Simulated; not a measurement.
# Calculated records

```xyz
4
Lattice="2.612 0.000 0.000 0.000 2.612 0.000 0.000 0.000 2.612" Properties=species:S:1:pos:R:3 pbc="T T T" subject="Lattice dynamics of CoH3 (Pm-3m)" method="DFT PBE, scalar-relativistic, plane waves, norm-conserving pseudopotentials" program="unnamed code" settings_of_one_run="cutoff 1306.15 eV, 16×16×16 k-mesh, Methfessel-Paxton occupations, smearing width 0.2 eV" cost="4 runs, 26 min in all on 4 threads of Arm Neoverse V1, shared host (the runs of this entry)" notes="This run has no spin polarisation, although Co can carry a moment. With no gap, or one that is small against the smearing, the frequencies hang on the k mesh and the smearing, most of all near Kohn anomalies. The phonon runs are without spin polarisation, although Co often carries a moment. These are harmonic frequencies at zero temperature: anharmonic shifts, linewidths and thermal expansion are left out." space_group_after_relaxation_within_0p01_a="Pm-3m" volume_per_atom="4.46 Å³" electronic_character="no gap on this mesh" highest_optical_mode_at_the_zone_centre_no_lo_to_term="1049 cm⁻¹" lowest_optical_zone_centre_mode="-352 cm⁻¹" imaginary_modes_at_gamma_the_only_wavevector_solved="yes"
Co    0.000    0.000    0.000
H     0.000    1.306    1.306
H     1.306    0.000    1.306
H     1.306    1.306    0.000
```

[Logs are printed without paths, hosts, clocks, repeated set-up lines and the standing remarks that a program may print on its own settings, such as how far it seeks lower states.]

[Hosts, paths, dates, database ids (printed as entryN), source tags and the programs' standing remarks are cut or masked in the printed files.]
